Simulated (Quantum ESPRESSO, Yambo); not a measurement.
# Excitons of GaAs (F-43m): kernels and approximations, part 3 of 3

Aim: the absorption spectrum of GaAs (F-43m) with electron-hole interaction, and what each part of the kernel does.

Quantum ESPRESSO 7.5 and Yambo 5.3.0; PBE and many-body steps on it, plane waves. Known limits of the many-body steps: not at the basis limit; mesh may overstate the screening; screening runs away on this mesh; no spin-orbit coupling; coarse k mesh; bindings not settled in the k mesh.

So far. Step 10 (Finite momentum (q 3)): The lowest state lies at 1.608 eV.

## Step 12: Bands beyond the database

Level of this step: Bethe-Salpeter equation on PBE with a scissors shift, plane waves, norm-conserving pseudopotentials (Yambo).

The input, bse10.in:

```
optics
bss
bse
em1s
dipoles
rim_cut
RandQpts= 1000000
RandGvec= 1 RL
Chimod= "HARTREE"
BSKmod= "SEX"
BSEmod= "resonant"
BSSmod= "d"
BSENGexx= 30 Ry
BSENGBlk= 6 Ry
% BSEQptR
 1 | 1 |
%
% BSEBands
 22 | 230 |
%
% BEnRange
 0 | 4 | eV
%
% BDmRange
 0.1 | 0.1 | eV
%
BEnSteps= 81
% BLongDir
 1 | 0 | 0 |
%
% BndsRnXs
 1 | 109 |
%
NGsBlkXs= 6 Ry
% LongDrXs
 1 | 1 | 1 |
%
% KfnQP_E
 0.623 | 1.0 | 1.0 |
%
WRbsWF
```

Launch:

```sh
$ OMP_NUM_THREADS=1 mpirun -n 4 yambo -F bse10.in -J bse10,bse3_W -C bse10 > bse10.log
```

Output:

```text
 Yambo, version 5.3.0

 [02] CORE Variables Setup
 =========================

  [... cell, symmetries and grids as in the set-up ...]

  [02.05] Energies & Occupations
  ==============================

  [X] === General ===
  [X] Electronic Temperature                        :  0.000000  0.000000 [eV K]
  [X] Bosonic    Temperature                        :  0.000000  0.000000 [eV K]
  [X] Finite Temperature mode                       : no
  [X] El. density                                   :  0.97390E+24 [cm-3]
  [X] Fermi Level                                   :  9.827511 [eV]

  [X] === Gaps and Widths ===
  [X] Conduction Band Min                           :  0.518057 [eV]
  [X] Valence Band Max                              :  0.000000 [eV]
  [X] Filled Bands                                  :  22
  [X] Empty Bands                                   :   23  210
  [X] Direct Gap                                    :  0.518057 [eV]
  [X] Direct Gap localized at k                     :  1
  [X] Indirect Gap                                  :  0.518057 [eV]
  [X] Indirect Gap between kpts                     :  1  1
  [X] Last valence band width                       :  3.339194 [eV]
  [X] 1st conduction band width                     :  4.106600 [eV]

 [03] Transferred momenta grid and indexing
 ==========================================

 IBZ Q-points                                      :   8
 BZ  Q-points                                      :   64

 K/Q-points units:
 rlu = crystal or reduced units; cc = cartesian coordinates; iku = interal k-units

 Q [1]          [rlu]:  0.000000  0.000000  0.000000
 Q [2]          [rlu]: -0.91587E-18 -0.91587E-18  0.25000
 Q [3]          [rlu]:  0.18317E-17  0.18317E-17 -0.50000
[...]
[K+QP] Conduction Band Min                        :  1.141057 [eV]
  [K+QP] Valence Band Max                           :  0.000000 [eV]
  [K+QP] Filled Bands                               :  22
  [K+QP] Empty Bands                                :   23  210
  [K+QP] Direct Gap                                 :  1.141057 [eV]
  [K+QP] Direct Gap localized at k                  :  1
  [K+QP] Indirect Gap                               :  1.141057 [eV]
  [K+QP] Indirect Gap between kpts                  :  1  1
  [K+QP] Last valence band width                    :  3.339194 [eV]
  [K+QP] 1st conduction band width                  :  4.106600 [eV]

  [coarse-grid] Minimum Bare Gap        [ev]:  0.518057
  [coarse-grid] Minimum Gap Correction  [ev]:  0.623000

  Eqp @ K [1]
  -184.7577 -143.6748 -128.1396 -128.1396 -128.1396  -94.3994  -94.3994  -94.3994
  -35.15048 -35.15048 -35.15048 -35.14141 -35.14141 -14.79439 -14.79439 -14.79439
   -14.717      -14.717      -12.726     -0.49097E-09 -0.12271E-09   0.0000       1.1411       4.3597
[...]
Eqp @ K [2]
[...]
Eqp @ K [3]
[...]
Eqp @ K [4]
[...]
Eqp @ K [5]
[...]
[... 2 further k-points ...]
  Eqp @ K [8]
[...]
18.45157  18.96787  20.35794  21.62289  22.09832  23.64552  25.23733  25.52402
   26.98333  27.07686  27.55805  27.83277  27.98374  29.00310  35.15183  35.45955

 [06] Dipoles
 ============

  [06.01] Setup: observables and procedures
  =========================================

  [WARNING] [r,Vnl^pseudo] included in position and velocity dipoles.

  [WARNING] In case H contains other non local terms, these are neglected

 [07] Static Dielectric Matrix
 =============================

 [RD./bse3_W//ndb.em1s_fragment_2]-----------------------------------------------
  X energy range                                   :  0.000000  0.000000 eV
  X damping range                                  :  0.001000  0.001000 eV

[ERROR] STOP signal received while in[08.01.03] Loading Dipoles @q1
[ERROR] [DIP] Header not correct or missing while reading dipoles
```

Hardware: 4 MPI ranks of Arm Neoverse V1, shared host.

The run stopped with an error.

The program's words: [ERROR] STOP signal received while in[08.01.03] Loading Dipoles @q1 [ERROR] [DIP] Header not correct or missing while reading dipoles

The fault put into this input: bands beyond the database.

## Step 13: Empty states on the mesh, 6×6×6 mesh, 69 bands

This step: Quantum ESPRESSO 7.5; DFT, PBE, plane waves, norm-conserving pseudopotentials.

The input, pw.in:

```
&control
  calculation = 'nscf'
  prefix = 'x'
  outdir = 'o'
  pseudo_dir = 'pseudo'
/
&system
  ibrav = 0
  nat = 2
  ntyp = 2
  ecutwfc = 104.0
  nbnd = 69
  force_symmorphic = .true.
/
&electrons
  conv_thr = 1e-9
  electron_maxstep = 80
  diago_full_acc = .true.
  diago_thr_init = 5e-6
/
ATOMIC_SPECIES
  Ga 69.723 Ga.upf
  As 74.922 As.upf
CELL_PARAMETERS angstrom
  0.0000000000 2.8268500000 2.8268500000
  2.8268500000 0.0000000000 2.8268500000
  2.8268500000 2.8268500000 0.0000000000
ATOMIC_POSITIONS crystal
  Ga 0.0000000000 0.0000000000 0.0000000000
  As 0.2500000000 0.2500000000 0.2500000000
K_POINTS automatic
  6 6 6 0 0 0
```

Launch:

```sh
$ OMP_NUM_THREADS=1 mpirun -n 4 pw.x -nk 4 -in pw.in > pw.out
```

Output:

```text
[banner, memory and clock lines left out]
Program PWSCF v.7.5 starts

     Atomic positions and unit cell read from directory:
     o/x.save/

     Message from routine setup:
     using ibrav=0 with symmetry is DISCOURAGED, use correct ibrav instead

     G-vector sticks info

     bravais-lattice index     =            0
     lattice parameter (alat)  =       7.5547  a.u.
     unit-cell volume          =     304.8842 (a.u.)^3
     number of atoms/cell      =            2
     number of atomic types    =            2
     number of electrons       =        44.00
[...]
55.8571  56.1714  57.1788  57.3932  57.3932

          k = 0.2357 0.2357-0.2357 (  5450 PWs)   bands (ev):

  -174.9302-133.8473-118.3121-118.3121-118.3121 -84.5717 -84.5717 -84.5717
[...]
44.4469  44.4469  45.0592  46.1285  49.4405  49.7542  49.7542  50.8012
    50.8012  51.9993  51.9993  52.6350  53.5069  57.5334  57.5334  58.8145
    59.9152  59.9152  61.9919  61.9919  62.3366

          k =-0.3536-0.3536 0.3536 (  5444 PWs)   bands (ev):

     [... further k-points ...]

     highest occupied, lowest unoccupied level (ev):     9.8275   10.3456

     XML data file, pseudopotentials, collected wavefunctions
```

Run time: 12 s. Hardware: 4 MPI ranks; peak memory 0.35 GiB.

This step gave:

```
gap                                                           : 0.5181 eV
k of the valence top                                          : 0, 0, 0
k of the conduction bottom                                    : 0, 0, 0
least direct gap                                              : 0.5181 eV
k points computed                                             : 16
lowest point of the top converged band, above the valence top : 46.36 eV
```

On this mesh the gap is 0.518 eV.

## Step 14: Conversion and set-up

This step: Yambo 5.3.0; conversion and set-up on PBE, plane waves, norm-conserving pseudopotentials.

Launch:

```sh
$ (cd o/x.save; p2y > p2y.log; mv SAVE ../..); yambo > setup.log
```

Output:

```text
 Yambo, version 5.3.0

 [02] CORE Variables Setup
 =========================

  [02.01] Unit cells
  ==================

  Cell kind             :  FCC
  Atoms in the cell     :  Ga  As
  number of Ga atoms    :  1
  number of As atoms    :  1

  List of atomic masses
  Mass of Ga    :  69.72300
  Mass of As    :  74.92200

  List of atomic coordinates    : [cc]
  Ga1       :  0.000000  0.000000  0.000000  order 1
  As1       :  2.670986  2.670986  2.670986  order 2

  Alat factors          :  5.341972  5.341972  5.341972 [a.u.]
  Direct lattice volume :  304.8842 [a.u.]
[...]
Q [ 1]         [rlu]:  0.000000  0.000000  0.000000
 Q [ 2]         [rlu]: -0.33824E-17 -0.33824E-17  0.16667
 Q [ 3]         [rlu]: -0.67648E-17 -0.67648E-17  0.33333
[...]
Q [ 8]         [rlu]:  0.18317E-17  0.16667     -0.33333
 Q [ 9]         [rlu]:  0.67648E-17  0.16667     -0.16667
 Q [10]         [rlu]: -0.34821E-17  0.33333      0.33333
     [... 4 further rows ...]
 Q [15]         [rlu]:  0.166667  0.333333 -0.333333
 Q [16]         [rlu]:  0.166667 -0.500000 -0.333333

  [03.01] X indexes
  =================

   [03.01.01] Sigma indexes
   ========================

 [06] Game Over & Game summary
```

## Step 15: k mesh (6×6×6)

This step: Bethe-Salpeter equation on PBE with a scissors shift, plane waves, norm-conserving pseudopotentials.

bse12.in, as its differences from bse10.in of step 12:

```diff
@@ -13,3 +13,3 @@
 BSENGexx= 30 Ry
-BSENGBlk= 6 Ry
+BSENGBlk= 4 Ry
 % BSEQptR
@@ -18,3 +18,3 @@
 % BSEBands
- 22 | 230 |
+ 20 | 26 |
 %
@@ -31,5 +31,5 @@
 % BndsRnXs
- 1 | 109 |
+ 1 | 69 |
 %
-NGsBlkXs= 6 Ry
+NGsBlkXs= 4 Ry
 % LongDrXs
```

Launch:

```sh
$ OMP_NUM_THREADS=1 mpirun -n 4 yambo -F bse12.in -J bse12 -C bse12 > bse12.log
```

Output:

```text
 Yambo, version 5.3.0

 [02] CORE Variables Setup
 =========================

  [... cell, symmetries and grids as in the set-up ...]

  [02.05] Energies & Occupations
  ==============================

  [X] === General ===
  [X] Electronic Temperature                        :  0.000000  0.000000 [eV K]
  [X] Bosonic    Temperature                        :  0.000000  0.000000 [eV K]
  [X] Finite Temperature mode                       : no
  [X] El. density                                   :  0.97390E+24 [cm-3]
[...]
[08.01.04] Independent Particles properties @q1
   ===============================================

   ==========================================================

   [BSE] Exchange components :   893
   [BSE] Correlation components :   59  259

    [08.01.05.01] Screened interaction header I/O
    =============================================

    [08.01.05.02] Main kernel loop
    ==============================

    [08.01.05.03] Wave-Function Phases
    ==================================

    [BSE] WF phases found       :  64.99256 [o/o]

   [08.01.06] BSE solver(s) @q1
   ============================

   [08.01.07] Diago Solver @q1
   ===========================

 [11] Game Over & Game summary
```

Numbers from this step:

```yaml
transitions_in_the_window: 2592
direct_gap_of_the_transition_levels: 1.141 eV
lowest_state: 1.110 eV
first_strong_exciton_over_a_fiftieth_of_the_strongest_listed: 1.110 eV
binding_of_the_lowest_state_below_the_direct_gap: 0.03138 eV
coulomb_term_of_one_mesh_cell: 0.04197 eV
```

The binding is 0.75 times the screened Coulomb term of one mesh cell (0.04 eV), so it is not shown settled.

The lowest state lies at 1.110 eV, 0.031 eV under the direct gap.

Field along x; broadening 0.1 eV; transition window only. Limits: finite bands, cutoff and mesh; mesh may overstate the screening; no spin-orbit coupling; exciton not shown settled in the k mesh. ε₂ against photon energy; read off at these points:

| photon energy (eV) | BSE | no electron-hole interaction |
| --- | --- | --- |
| 0.00 | 0.992 | 0.863 |
| 0.10 | 1.17 | 1.01 |
| 0.20 | 1.40 | 1.20 |
| 0.30 | 1.72 | 1.47 |
| 0.45 | 2.47 | 2.08 |
| 0.55 | 3.32 | 2.75 |
| 0.65 | 4.73 | 3.85 |
| 0.75 | 7.33 | 5.80 |
| 0.85 | 12.9 | 9.78 |
| 0.95 | 27.8 | 19.6 |
| 1.10 | 96.7 | 77.0 |
| 1.20 | 54.1 | 66.9 |
| 1.30 | 21.7 | 25.9 |
| 1.40 | 11.1 | 12.2 |
| 1.50 | 6.90 | 7.13 |
| 1.60 | 4.96 | 4.85 |
| 1.75 | 3.76 | 3.38 |
| 1.85 | 3.56 | 2.99 |
| 1.95 | 3.72 | 2.90 |
| 2.05 | 4.30 | 3.07 |
| 2.15 | 5.54 | 3.56 |
| 2.25 | 8.15 | 4.59 |
| 2.40 | 20.6 | 8.68 |
| 2.50 | 50.6 | 17.0 |
| 2.60 | 72.1 | 39.7 |
| 2.70 | 51.2 | 55.0 |
| 2.80 | 24.8 | 51.4 |
| 2.90 | 11.9 | 21.7 |
| 3.05 | 6.00 | 7.95 |
| 3.15 | 4.66 | 5.32 |
| 3.25 | 4.16 | 4.18 |
| 3.35 | 4.32 | 3.81 |
| 3.45 | 5.42 | 4.1 |
| 3.55 | 8.98 | 5.57 |
| 3.70 | 21.0 | 14.8 |
| 3.80 | 12.4 | 12.7 |
| 3.90 | 10.2 | 7.89 |
| 4.00 | 14.8 | 8.28 |

## Step 16: The runs together

| run | mesh | transitions | broadening (eV) | direct gap (eV) | lowest state (eV) | binding (eV) | mesh cell's term (eV) | tallest peak (eV) | height |
| --- | --- | --- | --- | --- | --- | --- | --- | --- | --- |
| excitons | 4×4×4 | 768 | 0.1 | 1.141 | 1.130 | 0.011 | 0.024 | 1.15 | 322 |
| levels from G0W0 | 4×4×4 | 768 | 0.1 | 1.142 | 1.131 | 0.011 | 0.024 | 1.15 | 323 |
| triplet (no exchange term) | 4×4×4 | 768 | 0.1 | 1.141 | 1.105 | 0.036 | 0.024 | - | - |
| beyond Tamm-Dancoff | 4×4×4 | 768 | 0.1 | 1.141 | 1.129 | 0.012 | 0.024 | 1.15 | 310 |
| finite momentum (q 2) | 4×4×4 | 768 | 0.1 | - | 1.805 | - | - | - | - |
| finite momentum (q 3) | 4×4×4 | 768 | 0.1 | - | 1.608 | - | - | 3.45 | 0.470 |
| RPA with local fields (no direct term) | 4×4×4 | 768 | 0.1 | 1.141 | - | - | - | 1.15 | 295 |
| k mesh (6×6×6) | 6×6×6 | 2592 | 0.1 | 1.141 | 1.110 | 0.031 | 0.042 | 1.10 | 96.7 |

## Step 17: Summary of results

| Item | Value |
| --- | --- |
| excitons | lowest state 1.130 eV (not settled in the k mesh) |
| levels from G0W0 | lowest state 1.131 eV (not settled in the k mesh) |
| triplet (no exchange term) | lowest state 1.105 eV (not settled in the k mesh) |
| beyond Tamm-Dancoff | lowest state 1.129 eV (not settled in the k mesh) |
| finite momentum (q 2) | lowest state 1.805 eV (not settled in the k mesh) |
| finite momentum (q 3) | lowest state 1.608 eV (not settled in the k mesh) |
| RPA with local fields (no direct term) | tallest peak 1.1 eV |
| k mesh (6×6×6) | lowest state 1.110 eV (not settled in the k mesh) |

In words: On the 4×4×4 mesh the lowest exciton lies at 1.130 eV, 0.011 eV below the direct gap; one cell of the mesh carries a screened Coulomb term of 0.02 eV, so this binding is not shown settled. Levels from G0W0, against «excitons (4×4×4)»: the lowest state stays within 0.01 eV (keys changed: BEnRange, BEnSteps and KfnQP_E). Triplet (no exchange term), against «excitons (4×4×4)»: the lowest state moves by −0.025 eV (keys changed: BSENGexx, BEnRange and BEnSteps). Triplets are dark. Beyond Tamm-Dancoff, against «excitons (4×4×4)»: the lowest state stays within 0.01 eV (keys changed: BSEmod, BEnRange and BEnSteps). Finite momentum (q 2), against «excitons (4×4×4)»: the lowest state moves by +0.675 eV (keys changed: BSEQptR, BEnRange and BEnSteps). Finite momentum (q 3), against «excitons (4×4×4)»: the lowest state moves by +0.477 eV (keys changed: BSEQptR, BEnRange and BEnSteps). RPA with local fields (no direct term), against «excitons (4×4×4)»: the tallest peak stays (keys changed: BSKmod, BSSmod and BSHayTrs). k mesh (6×6×6), against «excitons (4×4×4)»: the lowest state moves by −0.021 eV (keys changed: BndsRnXs, NGsBlkXs, BSENGBlk, BEnRange, BEnSteps and the mesh). A rigid shift treats all transitions alike. In the G0W0 table the openings from the upper filled bands to the empty bands at the same k run from +0.34 to +1.01 eV (median +0.66), where the shift is +0.62 eV, so peaks stand off by such differences. Lines within a few meV of each other can be one level split by numerical noise, or distinct levels. Screening is static and electronic alone, and only transitions inside the band window count. The 4×4×4 mesh is coarse for this cell, which bears on the long-range parts of exchange and screening. On this mesh the RPA ε∞ passes 90, more than nearly any semiconductor shows; a coarse mesh does this where one point with a narrow direct gap carries much weight. The screening is then too strong, and the G0W0 gap should not be taken as the material's. The many-body steps are scalar-relativistic: spin-orbit coupling is not in them.

[Paths, hosts, dates, memory and timing lines, banners, echoed tables and standing remarks are left out of the program output.]

[Logs are printed without paths, hosts, clocks, repeated set-up lines and the standing remarks that a program may print on its own settings, such as how far it seeks lower states.]

[Runs of the session that timed out or met a known fault of the program may be left out.]

[Hosts, paths, dates, database ids (printed as entryN), source tags and the programs' standing remarks are cut or masked in the printed files.]
